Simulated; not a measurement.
# Bi_Al (−1) in a 80-atom cell of Al2O3 (R-3c)

One charge state (−1) of a substitutional impurity in Al2O3 (R-3c), run in a cell of 80 host atoms with 1 Al taken out and 1 Bi put in.

Method: plane-wave PAW DFT, PBEsol; relaxation and single points of a defect supercell at fixed charge in a uniform background.

## 1. The structure

The cell holds 80 atoms: 31 Al, 1 Bi and 48 O. Its edges and angles: a = 10.278 Å, b = 10.278 Å, c = 10.278 Å, α = 55.3°, β = 55.3°, γ = 55.3°. It derives from Al2O3 (space group R-3c). Nearest the centre at fractional (0.426, 0.426, 0.426): Bi2 at 0.00 Å, O49 at 1.86 Å, O20 at 1.86 Å, O26 at 1.86 Å, O47 at 1.97 Å, O25 at 1.97 Å, O18 at 1.97 Å, Al1 at 2.66 Å. The cell carries charge −1.

Screening for the image-charge correction: ε∞ = (3.29, 3.29, 3.26), ε0 = (9.66, 9.66, 11.75), from a response run on this crystal (DFPT, PBEsol) at that run's own cell.

The cell's shortest repeat is 9.5 Å.

The run is spin-polarised, with the moment locked to 1 μB.

## 2. Relaxing the atoms, PBEsol

Random displacements of about 0.05 Å break the site symmetry at the start, so that the relaxation can reach a distorted minimum if there is one. Forces are taken at one point at (¼, ¼, ¼). The cell holds 1 electron more than the neutral one, with a uniform background that keeps it neutral on the whole. The electron count is odd, so at least one spin is unpaired; this run locks the moment at 1 μB.

Contents of qm1_M1.relax/input.yaml:

```yaml
crystal:
  lattice:
    - [4.77330533, 2.75586912, 8.67524507]
    - [-4.77330533, 2.75586912, 8.67524507]
    - [0.0, -5.51173823, 8.67524507]
  atoms:
    - { symbol: Al, position: [0.3239766, 0.3239766, 0.3239766] }
    - { symbol: Bi, position: [0.4260234, 0.4260234, 0.4260234] }
    - { symbol: Al, position: [0.0739766, 0.0739766, 0.0739766] }
    - { symbol: Al, position: [0.1760234, 0.1760234, 0.1760234] }
    - { symbol: O, position: [0.22208415, 0.02791585, 0.375] }
    - { symbol: O, position: [0.47208415, 0.125, 0.27791585] }
    - { symbol: O, position: [0.02791585, 0.375, 0.22208415] }
    - { symbol: O, position: [0.375, 0.22208415, 0.02791585] }
    - { symbol: O, position: [0.125, 0.27791585, 0.47208415] }
    - { symbol: O, position: [0.27791585, 0.47208415, 0.125] }
    - { symbol: Al, position: [0.3239766, 0.3239766, 0.8239766] }
    - { symbol: Al, position: [0.4260234, 0.4260234, 0.9260234] }
    - { symbol: Al, position: [0.0739766, 0.0739766, 0.5739766] }
    - { symbol: Al, position: [0.1760234, 0.1760234, 0.6760234] }
    - { symbol: O, position: [0.22208415, 0.02791585, 0.875] }
    - { symbol: O, position: [0.47208415, 0.125, 0.77791585] }
    - { symbol: O, position: [0.02791585, 0.375, 0.72208415] }
    - { symbol: O, position: [0.375, 0.22208415, 0.52791585] }
    - { symbol: O, position: [0.125, 0.27791585, 0.97208415] }
    - { symbol: O, position: [0.27791585, 0.47208415, 0.625] }
    - { symbol: Al, position: [0.3239766, 0.8239766, 0.3239766] }
    - { symbol: Al, position: [0.4260234, 0.9260234, 0.4260234] }
    - { symbol: Al, position: [0.0739766, 0.5739766, 0.0739766] }
    - { symbol: Al, position: [0.1760234, 0.6760234, 0.1760234] }
    - { symbol: O, position: [0.22208415, 0.52791585, 0.375] }
    - { symbol: O, position: [0.47208415, 0.625, 0.27791585] }
    - { symbol: O, position: [0.02791585, 0.875, 0.22208415] }
    - { symbol: O, position: [0.375, 0.72208415, 0.02791585] }
    - { symbol: O, position: [0.125, 0.77791585, 0.47208415] }
    - { symbol: O, position: [0.27791585, 0.97208415, 0.125] }
    - { symbol: Al, position: [0.3239766, 0.8239766, 0.8239766] }
    - { symbol: Al, position: [0.4260234, 0.9260234, 0.9260234] }
    - { symbol: Al, position: [0.0739766, 0.5739766, 0.5739766] }
    - { symbol: Al, position: [0.1760234, 0.6760234, 0.6760234] }
    - { symbol: O, position: [0.22208415, 0.52791585, 0.875] }
    - { symbol: O, position: [0.47208415, 0.625, 0.77791585] }
    - { symbol: O, position: [0.02791585, 0.875, 0.72208415] }
    - { symbol: O, position: [0.375, 0.72208415, 0.52791585] }
    - { symbol: O, position: [0.125, 0.77791585, 0.97208415] }
    - { symbol: O, position: [0.27791585, 0.97208415, 0.625] }
    - { symbol: Al, position: [0.8239766, 0.3239766, 0.3239766] }
    - { symbol: Al, position: [0.9260234, 0.4260234, 0.4260234] }
    - { symbol: Al, position: [0.5739766, 0.0739766, 0.0739766] }
    - { symbol: Al, position: [0.6760234, 0.1760234, 0.1760234] }
    - { symbol: O, position: [0.72208415, 0.02791585, 0.375] }
    - { symbol: O, position: [0.97208415, 0.125, 0.27791585] }
    - { symbol: O, position: [0.52791585, 0.375, 0.22208415] }
    - { symbol: O, position: [0.875, 0.22208415, 0.02791585] }
    - { symbol: O, position: [0.625, 0.27791585, 0.47208415] }
    - { symbol: O, position: [0.77791585, 0.47208415, 0.125] }
    - { symbol: Al, position: [0.8239766, 0.3239766, 0.8239766] }
    - { symbol: Al, position: [0.9260234, 0.4260234, 0.9260234] }
    - { symbol: Al, position: [0.5739766, 0.0739766, 0.5739766] }
    - { symbol: Al, position: [0.6760234, 0.1760234, 0.6760234] }
    - { symbol: O, position: [0.72208415, 0.02791585, 0.875] }
    - { symbol: O, position: [0.97208415, 0.125, 0.77791585] }
    - { symbol: O, position: [0.52791585, 0.375, 0.72208415] }
    - { symbol: O, position: [0.875, 0.22208415, 0.52791585] }
    - { symbol: O, position: [0.625, 0.27791585, 0.97208415] }
    - { symbol: O, position: [0.77791585, 0.47208415, 0.625] }
    - { symbol: Al, position: [0.8239766, 0.8239766, 0.3239766] }
    - { symbol: Al, position: [0.9260234, 0.9260234, 0.4260234] }
    - { symbol: Al, position: [0.5739766, 0.5739766, 0.0739766] }
    - { symbol: Al, position: [0.6760234, 0.6760234, 0.1760234] }
    - { symbol: O, position: [0.72208415, 0.52791585, 0.375] }
    - { symbol: O, position: [0.97208415, 0.625, 0.27791585] }
    - { symbol: O, position: [0.52791585, 0.875, 0.22208415] }
    - { symbol: O, position: [0.875, 0.72208415, 0.02791585] }
    - { symbol: O, position: [0.625, 0.77791585, 0.47208415] }
    - { symbol: O, position: [0.77791585, 0.97208415, 0.125] }
    - { symbol: Al, position: [0.8239766, 0.8239766, 0.8239766] }
    - { symbol: Al, position: [0.9260234, 0.9260234, 0.9260234] }
    - { symbol: Al, position: [0.5739766, 0.5739766, 0.5739766] }
    - { symbol: Al, position: [0.6760234, 0.6760234, 0.6760234] }
    - { symbol: O, position: [0.72208415, 0.52791585, 0.875] }
    - { symbol: O, position: [0.97208415, 0.625, 0.77791585] }
    - { symbol: O, position: [0.52791585, 0.875, 0.72208415] }
    - { symbol: O, position: [0.875, 0.72208415, 0.52791585] }
    - { symbol: O, position: [0.625, 0.77791585, 0.97208415] }
    - { symbol: O, position: [0.77791585, 0.97208415, 0.625] }
  host:
    repeats: [2, 2, 2]
    atoms:
      - { symbol: Al, position: [0.6479532, 0.6479532, 0.6479532] }
      - { symbol: Al, position: [0.8520468, 0.8520468, 0.8520468] }
      # ... 8 more atoms of the perfect host
total_charge: -1
basis:
  ecutwfc: 420
  xc_grid: 2
hamiltonian:
  xc: pbesol
  pseudopotentials: { kind: paw, paw: { folder: soft_1 }, xc_functional: pbe }
kpoints:
  mp_grid: { grid: [1, 1, 1], shift: [0.25, 0.25, 0.25] }
magnetization:
  spin_polarized: true
  initial_magnetization: 1
  spin_locking: { lock_magnetization: hard }
scf:
  occupations: { method: fixed }
  max_iter: 100
output:
  forces: true
  charged_corrections:
    epsilon: [3.29, 3.29, 3.26]
    static_epsilon: [9.66, 9.66, 11.75]
    defect_position: [0.426023, 0.426023, 0.426023]
relax:
  f_tol: 0.02
  max_steps: 80
  random_displacement: { amplitude: 0.05, seed: 4569 }
checkpoint:
  write: "../qm1_M1.relax.run"
  compress: false
  write_wavefunctions: true
  write_every: 100000
```

On the command line:

```
$ dft run input.yaml --threads 4 --pin off --max-ram 7536MiB --backend cpu --events-out ev --progress --plain --runs-dir out
```

Numbers of over 12 decimals in the logs are rounded to 6 here.

Log:

```text
[... repeated set-up lines and file paths are left out, and long positions are rounded to six places ...]
Engine: dft, x86_64-unknown-linux-gnu
Pseudopotentials: kind: paw
Pseudopotential: Al, paw, valence charge 3, recommended cutoff 420 eV (normal), soft_1/Al.paw
Pseudopotential: Bi, paw, valence charge 15, recommended cutoff 420 eV (normal), soft_1/Bi.paw
Pseudopotential: O, paw, valence charge 6, recommended cutoff 420 eV (normal), soft_1/O.paw
Functional definition: PBEsol
  exchange = pbesol_x
  correlation = pbesol_c
Crystal: 80 atoms, lattice volume = 684.717 Å³
Basis set: ecut = 420 eV, 13355 PW (Γ), exchange–correlation on 144×144×144 points (8 copies of the dense FFT grid, shifted against one another)
Bands: 279, of which v1, the nominal top of the filled ones, is band 199 counted from 1 (198 counted from 0)
Symmetry: 1 space group operations
k-points: 1
Non-local potential: Al, projectors of the file, l = 0: 2, l = 1: 2, l = 2: 1
Non-local potential: Bi, projectors of the file, l = 0: 2, l = 1: 2, l = 2: 2, l = 3: 1
Non-local potential: O, projectors of the file, l = 0: 2, l = 1: 2, l = 2: 1
PAW form: soft (Blöchl's): semilocal exchange-correlation on the pseudo side does not see the compensation charge
PAW frozen core: Al, regenerated for the run's functional, and the local potential with it (the file was generated under x = pbe(κ = 0.804, μ = 0.219515), c = pbe(β = 0.066725))
PAW frozen core: Bi, regenerated for the run's functional, and the local potential with it (the file was generated under x = pbe(κ = 0.804, μ = 0.219515), c = pbe(β = 0.066725))
PAW frozen core: O, regenerated for the run's functional, and the local potential with it (the file was generated under x = pbe(κ = 0.804, μ = 0.219515), c = pbe(β = 0.066725))
PAW one-centre angular grid: Al, 110 points (default); XC on 64 Gauss nodes
PAW one-centre angular grid: Bi, 590 points (default); XC on 64 Gauss nodes
PAW one-centre angular grid: O, 110 points (default); XC on 64 Gauss nodes
Initial density: superposition of atomic densities (chi_scale 0.1, normalization cell, long waves kept (reshape's long-wave potential 0.33 eV rms))
Starting moments: Σ|m| = 1 μB on 80 of 80 sites
Initial wavefunctions: pseudopotential atomic-orbital guess
Functional: x = pbesol(κ = 0.804, μ = 0.123457), c = pbesol(β = 0.046)
SCF iter   1: F=—  HF=-55541.483018 eV  |F-HF|=—  |Δ(HF+E_count)|=         —  Δρ=5.72e-2 (↑5.67e-2 ↓5.72e-2)  dr2=8.81e1  dr2_m=3.76e-3  M=1.000 μB ∫|m|=1.002 μB  β_m=0.30  ethr=3.10e-3  ⟨swp⟩=5.0  Hψ=1820  notcnv=0  defer=152
preconditioner: auto → Resta (q_TF=auto, 2.491 Å⁻¹)  ε∞=3.3  [insulator: Δε(μ)=1.025 eV  Ē_g=18.212 eV  n_scr=174 (ndim 8)  ℏωp=27.8 eV  f_vac=0.000  ε∞_Penn≈3.3]
spin=Collinear: Resta preconditioning applied to the charge; magnetization (m = ρ↑ − ρ↓) channel mixes plain (no charge-response kernel on spin).
SCF iter   2: F=—  HF=-55522.850698 eV  |F-HF|=—  |Δ(HF+E_count)|=    1.86e1  Δρ=2.85e-2 (↑2.81e-2 ↓2.85e-2)  dr2=2.31e1  dr2_m=3.65e-3  M=1.000 μB ∫|m|=1.005 μB  β_m=0.44  ethr=3.10e-3  ⟨swp⟩=3.0  Hψ=988  notcnv=0  defer=155
SCF iter   3: F=—  HF=-55516.655558 eV  |F-HF|=—  |Δ(HF+E_count)|=    6.20e0  Δρ=1.17e-2 (↑1.14e-2 ↓1.17e-2)  dr2=1.85e0  dr2_m=9.85e-3  M=1.000 μB ∫|m|=1.029 μB  β_m=0.67  ethr=3.10e-3  ⟨swp⟩=3.0  Hψ=907  notcnv=0  defer=157
SCF iter   4: F=—  HF=-55516.306935 eV  |F-HF|=—  |Δ(HF+E_count)|=   3.49e-1  Δρ=3.26e-3 (↑2.77e-3 ↓3.26e-3)  dr2=2.41e-1  dr2_m=1.66e-3  M=1.000 μB ∫|m|=1.035 μB  β_m=0.60  ethr=4.67e-4  ⟨swp⟩=2.0  Hψ=792  notcnv=0  defer=156
SCF iter   5: F=—  HF=-55516.268637 eV  |F-HF|=—  |Δ(HF+E_count)|=   3.83e-2  Δρ=6.88e-4 (↑6.88e-4 ↓6.40e-4)  dr2=6.35e-3  dr2_m=1.42e-4  M=1.000 μB ∫|m|=1.038 μB  β_m=0.61  ethr=6.07e-5  ⟨swp⟩=3.5  Hψ=898  notcnv=0  defer=157
SCF iter   6: F=—  HF=-55516.271468 eV  |F-HF|=—  |Δ(HF+E_count)|=   2.83e-3  Δρ=2.87e-4 (↑2.86e-4 ↓2.87e-4)  dr2=1.24e-3  dr2_m=5.32e-5  M=1.000 μB ∫|m|=1.038 μB  β_m=0.80  ethr=1.60e-6  ⟨swp⟩=2.0  Hψ=791  notcnv=0  defer=157
SCF iter   7: F=—  HF=-55516.272403 eV  |F-HF|=—  |Δ(HF+E_count)|=   9.35e-4  Δρ=8.18e-5 (↑6.95e-5 ↓8.18e-5)  dr2=1.41e-4  dr2_m=1.67e-6  M=1.000 μB ∫|m|=1.038 μB  β_m=0.79  ethr=3.13e-7  ⟨swp⟩=2.0  Hψ=757  notcnv=0  defer=157
SCF iter   8: F=—  HF=-55516.272398 eV  |F-HF|=—  |Δ(HF+E_count)|=   4.34e-6  Δρ=3.76e-5 (↑3.48e-5 ↓3.76e-5)  dr2=2.95e-5  dr2_m=2.04e-7  M=1.000 μB ∫|m|=1.038 μB  β_m=0.74  ethr=3.55e-8  ⟨swp⟩=2.0  Hψ=805  notcnv=0  defer=157
SCF iter   9: F=-55516.272395 eV  HF=-55516.272396 eV  |F-HF|=5.80e-7  |Δ(HF+E_count)|=   2.86e-6  Δρ=7.35e-6 (↑7.13e-6 ↓7.35e-6)  dr2=1.40e-6  dr2_m=4.84e-9  M=1.000 μB ∫|m|=1.038 μB  ethr=2.52e-9  ⟨swp⟩=5.0  Hψ=1593  notcnv=0
SCF 1 converged in 9 iterations: F = -55516.272395 eV  dr2 = 1.40e-6
  greatest PAW one-centre occupation: 0.998 electrons in one spin orbital (limit 2), on the Bi atom at site 1 (counted from 0), in its partial waves of l = 2
relax step   1: F+E_penalty+E_count = -55516.27239497 eV  Δ(F+E_penalty+E_count) = +0.000e0 eV  max|allowed force component| = 1.352e1 eV/Å  Δτ_max = 0.0000 Å  (9 SCF iters, dr2 threshold 1.00e-5 eV, accepted)
[... the SCF cycles and remarks between the steps are left out from here to the last step ...]
relax step   2: F+E_penalty+E_count = -55524.62223516 eV  Δ(F+E_penalty+E_count) = -8.350e0 eV  max|allowed force component| = 5.711e0 eV/Å  Δτ_max = 0.1976 Å  (6 SCF iters, dr2 threshold 1.00e-4 eV, accepted)
relax step   3: F+E_penalty+E_count = -55527.77316628 eV  Δ(F+E_penalty+E_count) = -3.151e0 eV  max|allowed force component| = 1.681e0 eV/Å  Δτ_max = 0.1949 Å  (6 SCF iters, dr2 threshold 1.00e-4 eV, accepted)
relax step   4: F+E_penalty+E_count = -55528.52832609 eV  Δ(F+E_penalty+E_count) = -7.552e-1 eV  max|allowed force component| = 9.546e-1 eV/Å  Δτ_max = 0.2000 Å  (6 SCF iters, dr2 threshold 1.00e-4 eV, accepted)
relax step   5: F+E_penalty+E_count = -55528.84449370 eV  Δ(F+E_penalty+E_count) = -3.162e-1 eV  max|allowed force component| = 6.454e-1 eV/Å  Δτ_max = 0.2000 Å  (6 SCF iters, dr2 threshold 7.89e-5 eV, accepted)
relax step   6: F+E_penalty+E_count = -55528.89696002 eV  Δ(F+E_penalty+E_count) = -5.247e-2 eV  max|allowed force component| = 1.653e-1 eV/Å  Δτ_max = 0.0248 Å  (4 SCF iters, dr2 threshold 1.00e-4 eV, accepted)
relax step   7: F+E_penalty+E_count = -55528.90098163 eV  Δ(F+E_penalty+E_count) = -4.022e-3 eV  max|allowed force component| = 8.149e-2 eV/Å  Δτ_max = 0.0095 Å  (5 SCF iters, dr2 threshold 1.79e-6 eV, accepted)
relax step   8: F+E_penalty+E_count = -55528.90176064 eV  Δ(F+E_penalty+E_count) = -7.790e-4 eV  max|allowed force component| = 7.130e-3 eV/Å  Δτ_max = 0.0095 Å  (5 SCF iters, dr2 threshold 4.36e-7 eV, accepted)
iter 1 solved again at ethr=1.16e-11 eV; its pass at ethr=3.10e-3 eV (dr2=4.60e-8 eV) is discarded
SCF iter   1: F=—  HF=-55528.901761 eV  |F-HF|=—  |Δ(HF+E_count)|=         —  Δρ=1.56e-6 (↑1.56e-6 ↓1.54e-6)  dr2=4.60e-8  dr2_m=1.55e-9  M=1.000 μB ∫|m|=1.054 μB  β_m=0.30  ethr=1.16e-11  ⟨swp⟩=1.0  Hψ=1268  notcnv=0  defer=152
iter 2 did not close the SCF: its close was put off for a magnetic moment that had not settled (scf_convergence_deferred on its scf_iter line)
SCF iter   2: F=-55528.901761 eV  HF=-55528.901761 eV  |F-HF|=3.49e-10  |Δ(HF+E_count)|=   1.15e-9  Δρ=1.11e-6 (↑1.07e-6 ↓1.11e-6)  dr2=2.44e-8  dr2_m=8.30e-10  M=1.000 μB ∫|m|=1.054 μB  β_m=0.64  ethr=1.16e-11  ⟨swp⟩=2.5  Hψ=964  notcnv=0
SCF iter   3: F=-55528.901761 eV  HF=-55528.901761 eV  |F-HF|=1.15e-9  |Δ(HF+E_count)|=   4.52e-9  Δρ=3.56e-7 (↑3.56e-7 ↓3.42e-7)  dr2=2.74e-9  dr2_m=2.23e-11  M=1.000 μB ∫|m|=1.054 μB  ethr=6.15e-12  ⟨swp⟩=1.0  Hψ=1365  notcnv=0
SCF 9 converged in 3 iterations: F = -55528.901761 eV  dr2 = 2.74e-9
relax step   9: F+E_penalty+E_count = -55528.90176064 eV  Δ(F+E_penalty+E_count) = -8.862e-9 eV  max|allowed force component| = 7.139e-3 eV/Å  Δτ_max = 0.0000 Å  (3 SCF iters, accepted)
NSCF: frozen V_eff on 1 k-points
the band table was solved once a step of the walk had ended and its energy, with any forces and stress, was formed, with the checks that follow a solve (2841 applications of the Hamiltonian). They found nothing against the state; [...]
SCF converged after 3 iterations
Magnetization: 1.0000 μB (199.0000 up, 198.0000 down)
Absolute magnetization: 1.0582 μB (∫|ρ↑−ρ↓|, with the PAW one-centre terms)
Spin contamination: 0.0012 ħ² per cell (⟨S²⟩ above its minimum at these occupations)
Per-site moments (μB) at R_I (Å): [(-0.000586861, 0.789168), (0.107974, 0.880185), (0.00018253, 0.766473), [... 77 left out ...]
Free energy (F): -55528.901761 eV
Harris-Foulkes:  -55528.901761 eV  (|F-HF|=1.15e-9)
Internal energy: -55528.901761 eV  (E = F + TS)
E sigma→0 (E₀):  -55528.901761 eV
Fermi energy:    13.241626 (↑ 13.241626, ↓ 9.685278) eV
--- Per-component energies (eV) ---
  E_band       = 516.051084
  E_kinetic    = 9371.014332
  E_local      = -16775.223682  (includes V_loc(G=0)·N_el)
  E_nonlocal   = 3240.570643
  E_hartree    = 6372.058242
  E_xc         = -4814.024729
  E_vxc        = -5542.771591  (∫ρ·V_xc dr)
  E_paw        = -32235.731384  (= ΣΔE_a)
  E_vpaw       = -2521.693513  (= ΣTr[D̂ρ^β])
  E_aug_tail   = 0.038308  (compensation charges beyond the density's cutoff)
  E_ewald      = -20689.980417
  E_core_change = 2.376925  (= ΣΔE_core)
  E_smearing   = -0.000000  (= −TS)
  E_closure    = -0.000000  (closes the sum)
  E_deformation_potential = -18.946160  (in the stress; not in F)
  Σ components = -55528.901761   (vs F -55528.901761, Δ=0.00e0)
--- Forces (eV/Å), atoms counted from 1 ---
  atom   1  Al     0.00012285    -0.00000783     0.00454332
  atom   2  Bi     0.00005253    -0.00102106    -0.00166144
  [... 15 atoms left out ...]
  atom  18  O      0.00250857    -0.00353568     0.00084896
  [... 1 atom left out ...]
  atom  20  O      0.00342366     0.00638366     0.00240349
  [... 4 atoms left out ...]
  atom  25  O     -0.00389734    -0.00036886     0.00062245
  atom  26  O      0.00274689    -0.00642688     0.00264025
  [... 20 atoms left out ...]
  atom  47  O      0.00201694     0.00379280     0.00065249
  [... 1 atom left out ...]
  atom  49  O     -0.00713861    -0.00030214     0.00229345
  [... 3 atoms left out ...]
  atom  53  Al    -0.00109661     0.00010782    -0.00022000
  [... 9 atoms left out ...]
  atom  63  Al    -0.00028770    -0.00056342    -0.00023827
  [... 17 atoms left out ...]
  max |Σ_I F_I| component: 1.15e-5 eV/Å
--- Charged-cell corrections in eV (Makov–Payne, q = -1.000 e, ε = [9.660, 9.660, 11.750]) ---
  F (periodic)     = -55528.901761  (uncorrected; the corrections below are reported, never added to it)
  E_corr1          = +0.228800  (monopole, q²α_M/2ε̄L, of the cell on which ε is isotropic)
  F Makov-Payne    = -55528.672961  (F + E_corr1; no measured alignment; for a localised charge, not one spread in a band: unchecked)
  no potential alignment in this run, which stands beside a crystal: run the host's input off dft write-host-input, and read the two finished runs by dft place-levels (neither reads a slab, a wire or a sheet, whose cell leaves a vacuum)
--- Band table (eV) ---
  k-point 0 ↑: bands = ["-11.9124", "-11.9122", "-11.6469", "-11.3993", [... 271 left out ...] "20.9696", "20.9780", "21.0350", "21.1164"]
  k-point 0 ↓: bands = ["-11.8783", "-11.8781", "-11.5481", "-11.2706", [... 271 left out ...] "20.9838", "20.9989", "21.0547", "21.1341"]
--- Relaxed structure (9 steps of the walk, 9 accepted, 0 SCFs on fresh bases) ---
  F+E_penalty+E_count = -55528.90176064 eV   max|allowed force component| = 7.139e-3 eV/Å
  atoms:
    - { symbol: Al, position: [0.329736, 0.328898, 0.329579] }
    - { symbol: Bi, position: [0.448527, 0.447688, 0.448366] }
    [... 15 atoms left out ...]
    - { symbol: O, position: [0.378982, 0.198950, 0.532692] }
    [... 1 atom left out ...]
    - { symbol: O, position: [0.231472, 0.469875, 0.674292] }
    [... 4 atoms left out ...]
    - { symbol: O, position: [0.199788, 0.532015, 0.378822] }
    - { symbol: O, position: [0.470726, 0.673604, 0.231311] }
    [... 20 atoms left out ...]
    - { symbol: O, position: [0.532852, 0.378140, 0.199633] }
    [... 1 atom left out ...]
    - { symbol: O, position: [0.674448, 0.230632, 0.470560] }
    [... 3 atoms left out ...]
    - { symbol: Al, position: [0.577553, 0.065852, 0.572525] }
    [... 9 atoms left out ...]
    - { symbol: Al, position: [0.572688, 0.576707, 0.066536] }
    [... 17 atoms left out ...]
```

Wall time 2.4 min (4 threads of Intel Xeon Platinum 8259CL at 2.50GHz (Skylake/Cascade Lake), shared host); peak memory 2.4 GiB; 9.1 min of CPU time.

Step by step:

```tsv
step	energy less that of the first step (eV)	largest force component (eV/Å)
1	0.0000	13.5213
2	-8.3498	5.7110
3	-11.5008	1.6808
4	-12.2559	0.9546
5	-12.5721	0.6454
6	-12.6246	0.1653
7	-12.6286	0.0815
8	-12.6294	0.0071
9	-12.6294	0.0071
```

The atoms that moved most (Å, from the sites as typed, ahead of the random displacement, the mean shift of all atoms taken out):

```tsv
atom	dx	dy	dz	length
Bi2	0.000	0.000	0.574	0.574
O20	-0.215	-0.404	0.003	0.458
O26	-0.242	0.389	0.003	0.458
O49	0.458	0.016	0.003	0.458
O25	-0.130	-0.070	-0.127	0.195
O47	0.005	0.147	-0.127	0.195
O18	0.125	-0.078	-0.127	0.195
Al1	0.000	0.000	0.139	0.139
```

The largest force component ends at 0.0071 eV/Å, within the tolerance of 0.02 eV/Å. The energy fell by 12.63 eV, counted from the randomly displaced start.

Neighbours of Bi2 at the end:

```tsv
atom	distance (Å)
O26	2.134
O49	2.134
O20	2.134
O47	2.579
O18	2.579
O25	2.579
O38	2.954
O65	2.954
O57	2.955
```

(Part 1 of 2 ends here.)

[Logs are printed without paths, hosts, clocks, repeated set-up lines and the standing remarks that a program may print on its own settings, such as how far it seeks lower states.]

[Hosts, paths, dates, database ids (printed as entryN), source tags and the programs' standing remarks are cut or masked in the printed files.]

[A defect's name tells the site on which it was built; relaxed atoms can leave that site.]

[For some hosts the program warned that the k-mesh of the response run may be too coarse for force constants and the static dielectric constant; such warnings are not shown here.]
